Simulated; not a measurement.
# Magnetic state of GdScSi from several starts, part 2 of 2

A self-consistent run ends on one state, which hangs on the start. Several orders of GdScSi are therefore started and their energies compared.

Plane-wave spin-polarised DFT; first run at PBEsol with U = 6 eV on Gd f; each input names its own settings.

So far, largest site moment (μB): step 2 (order 1, typed as ferro ++) 7.27; step 3 (order 2, typed as antiferro +−) 7.12; step 4 (order 3, typed as antiferro q=(1/2,1/2,1/2) +−−+) 7.26.

In doubt: couplings from runs with rigid moments are approximate, which bears on exchange couplings and what follows from them.

## Step 5: Order 4, typed as antiferro q=(0,0,1/2) +−+−

Level of this step: PBEsol with U = 6 eV on Gd f; plane-wave spin-polarised DFT, collinear, default PAW files, self-consistent single point.

A self-consistent run from these starting moments shows which magnetic state they lead to.

The cell is doubled to 12 atoms to hold this order.

This run holds the same structure in another cell (a 16.691 → 8.346 Å, b 15.584 → 8.346 Å, c 4.228 → 16.691 Å, α 90.0 → 150.7°, β 75.3 → 150.7°, γ 21.0 → 42.0°).

input.yaml reads:

```yaml
crystal:
  lattice:
    - [-2.1139590792, 2.1139590792, 7.7917795605]
    - [2.1139590792, -2.1139590792, 7.7917795605]
    - [4.2279181584, 4.2279181584, -15.583559121]
  atoms:
    - { symbol: Gd, position: [0.67821398, 0.67821398, 0.0], spin: 7.0 }
    - { symbol: Gd, position: [0.67821398, 0.67821398, 0.5], spin: -7.0 }
    - { symbol: Gd, position: [0.32178602, 0.32178602, 0.0], spin: 7.0 }
    - { symbol: Gd, position: [0.32178602, 0.32178602, 0.5], spin: -7.0 }
    - { symbol: Sc, position: [0.0, 0.5, 0.25] }
    - { symbol: Sc, position: [0.0, 0.5, 0.75] }
    - { symbol: Sc, position: [0.5, 0.0, 0.25] }
    - { symbol: Sc, position: [0.5, 0.0, 0.75] }
    - { symbol: Si, position: [0.87551332, 0.87551332, 0.0] }
    - { symbol: Si, position: [0.87551332, 0.87551332, 0.5] }
    - { symbol: Si, position: [0.12448668, 0.12448668, 0.0] }
    - { symbol: Si, position: [0.12448668, 0.12448668, 0.5] }
magnetization:
  spin_polarized: true
kpoints:
  mp_grid: { grid: [14, 14, 7] }
hamiltonian:
  xc: pbesol
  hubbard:
    sites: [{ species: Gd, l: f, u_eff: 6.0 }]
    projectors: ortho-atomic
scf:
  occupations: { method: fermi_dirac, width: 0.1 }
  lower_state_search: "off"
checkpoint:
  write: ground.run
  compress: false
  write_wavefunctions: false
  write_every: 100000
```

Launch:

```bash
dft run input.yaml --threads 8 --pin off --max-ram 15360MiB --backend cpu --events-out ev --progress --plain --runs-dir out
```

Numbers of over 12 decimals in the logs are rounded to 6 here.

The log of the run:

```text
[...]
Crystal: 12 atoms, lattice volume = 278.561 Å³
Basis set: ecut = 420 eV, 5413 PW (Γ), FFT grids on a1+a2+a3, a2, −a1+a2
Bands: 96, of which v1, the nominal top of the filled ones, is band 66 counted from 1 (65 counted from 0)
Symmetry: 8 space group operations
[...]
k-points: 228 of 1372
[...]
Starting moments: Σ|m| = 28 μB on 4 of 12 sites
[...]
Free energy (F): -47850.897712 eV
[...]
Internal energy: -47850.435799 eV  (E = F + TS)
E sigma→0 (E₀):  -47850.666755 eV
Entropy (-TS):   -0.461913 eV (-38.493 meV/atom)
Fermi energy:    10.967855 eV
[...]
Occupation matrices written to <dir>
[key lines of the parts left out:]
SCF converged after 14 iterations
Magnetization: 0.0000 μB (66.0000 up, 66.0000 down)
```

It took 2.4 min on 8 threads of Arm Neoverse V1, shared host; peak memory 8.9 GiB.

The run ends antiferromagnetic, with moments up to 7.15 μB, 22.5 meV an atom above the first run in free energy.

## Step 6: Run 5 (antiferro q=(0,1/2,0) +−+−)

This order needs a doubled cell of 12 atoms.

This run holds the same structure in another cell (b 8.346 → 16.691 Å, c 16.691 → 8.346 Å).

input.yaml, the sections that differ from step 5:

```yaml
crystal:
  lattice:
    - [-2.1139590792, 2.1139590792, 7.7917795605]
    - [4.2279181584, -4.2279181584, 15.583559121]
    - [2.1139590792, 2.1139590792, -7.7917795605]
  atoms:
    - { symbol: Gd, position: [0.67821398, 0.33910699, 0.0], spin: 7.0 }
    - { symbol: Gd, position: [0.67821398, 0.83910699, 0.0], spin: -7.0 }
    - { symbol: Gd, position: [0.32178602, 0.16089301, 0.0], spin: 7.0 }
    - { symbol: Gd, position: [0.32178602, 0.66089301, 0.0], spin: -7.0 }
    - { symbol: Sc, position: [0.0, 0.25, 0.5] }
    - { symbol: Sc, position: [0.0, 0.75, 0.5] }
    - { symbol: Sc, position: [0.5, 0.0, 0.5] }
    - { symbol: Sc, position: [0.5, 0.5, 0.5] }
    - { symbol: Si, position: [0.87551332, 0.43775666, 0.0] }
    - { symbol: Si, position: [0.87551332, 0.93775666, 0.0] }
    - { symbol: Si, position: [0.12448668, 0.06224334, 0.0] }
    - { symbol: Si, position: [0.12448668, 0.56224334, 0.0] }
kpoints:
  mp_grid: { grid: [14, 7, 14] }
# magnetization, hamiltonian, scf, checkpoint: as in step 5
```

The log of the run:

```text
[...]
Crystal: 12 atoms, lattice volume = 278.561 Å³
Basis set: ecut = 420 eV, 5423 PW (Γ), FFT grids on a1+a3, a2+2a3, a3
Bands: 96, of which v1, the nominal top of the filled ones, is band 66 counted from 1 (65 counted from 0)
Symmetry: 4 space group operations
[...]
k-points: 372 of 1372
[...]
Starting moments: Σ|m| = 28 μB on 4 of 12 sites
[...]
Free energy (F): -47850.940794 eV
[...]
Internal energy: -47850.504806 eV  (E = F + TS)
E sigma→0 (E₀):  -47850.722800 eV
Entropy (-TS):   -0.435987 eV (-36.332 meV/atom)
Fermi energy:    10.979726 eV
[...]
Occupation matrices written to <dir>
[key lines of the parts left out:]
SCF converged after 14 iterations
Magnetization: 0.0000 μB (66.0000 up, 66.0000 down)
```

Run time: 3.1 min. Hardware: 8 threads; peak memory 12 GiB.

The run ends antiferromagnetic, with moments up to 7.18 μB, 18.9 meV an atom above the first run in free energy.

## Step 7: Energies of the orders

Lowest of the starts tried; no proof of the ground state. Ranking, by row:

```tsv
typed order	final state	order kept	energy over the lowest (meV an atom)	energy (meV a magnetic atom)	largest moment (μB)	net moment (μB a cell)	atoms
ferro ++	ferromagnetic	yes	0	0	7.268	15.69	6
antiferro q=(1/2,1/2,1/2) +--+	antiferromagnetic	yes	3.859	11.58	7.257	0	12
antiferro q=(0,1/2,0) +-+-	antiferromagnetic	yes	18.87	56.62	7.183	0	12
antiferro q=(0,0,1/2) +-+-	antiferromagnetic	yes	22.46	67.39	7.148	0	12
antiferro +-	antiferromagnetic	yes	26.05	78.15	7.122	0	6
```

## Step 8: Against a Heisenberg model

Couplings from a run on the lowest state (rigid moments), the nearest shells, then any above a tenth of the largest J:

```tsv
pair	distance (Å)	mean J (meV)	range within the shell (meV)
Gd–Gd	3.73	10.7	0
Gd–Gd	4.23	3.28	0
Gd–Gd	5.55	0.494	0
Gd–Gd	5.98	0.483	0
Gd–Gd	6.98	0.368	0
Gd–Gd	7.05	0.243	0
Gd–Gd	8.16	-0.0186	0
Gd–Gd	8.35	0.00258	0
```

With E = −Σ J e·e over ordered pairs, summed pair by pair out to 11.88 Å, the orders cost (meV a magnetic atom):

```tsv
typed order	self-consistent	from the couplings
ferro ++	0.0	0.0
antiferro q=(1/2,1/2,1/2) +--+	11.6	3.9
antiferro q=(0,1/2,0) +-+-	56.6	63.3
antiferro q=(0,0,1/2) +-+-	67.4	75.0
antiferro +-	78.2	93.7
```

## Step 9: What came out

- lowest state found: ferromagnetic (typed ferro ++)
- largest site moment in that state: 7.27 μB
- net moment a cell in that state: 15.7 μB
- next state: antiferromagnetic, 11.6 meV a magnetic atom higher

Of the runs that finished, the ferromagnetic state from the start «ferro ++» lies lowest, with moments up to 7.27 μB, 12 meV a magnetic atom below the next, an antiferromagnetic state. The moments on Gd change by no more than 3 % between the orders, so they keep their size. The couplings rank the orders as the self-consistent runs do; the largest miss is 15.5 meV, on an order at 78.2 meV. These are free energies at a smearing of 0.1 eV; extrapolated to zero width the step to the next state is 19.3 meV a magnetic atom.

To bear in mind: Only free energies at a smearing of 0.1 eV are compared; with states at the Fermi level the differences shift at zero width. Only 5 distinct collinear end states were compared; further patterns, canted and longer-period orders are not in the ranking. The cell is a computed entry of a database, at its computed volume; whether it is the phase that this substance takes at low temperature was not checked, so the results belong to this structure alone. The program's own search for lower states was off in the run that this rests on. The 4f shell is half filled, so it carries no orbital moment to first order.

[Logs and program files are shortened in this print: banners, set-up blocks, solver, clock and traceback lines can be left out without a mark of their own.]

[Logs are printed without paths, hosts, clocks, repeated set-up lines and the standing remarks that a program may print on its own settings, such as how far it seeks lower states.]

[Hosts, paths, dates, database ids (printed as entryN), source tags and the programs' standing remarks are cut or masked in the printed files.]

[Where a cell is said to come from a database of computed structures, the database is the Materials Project.]
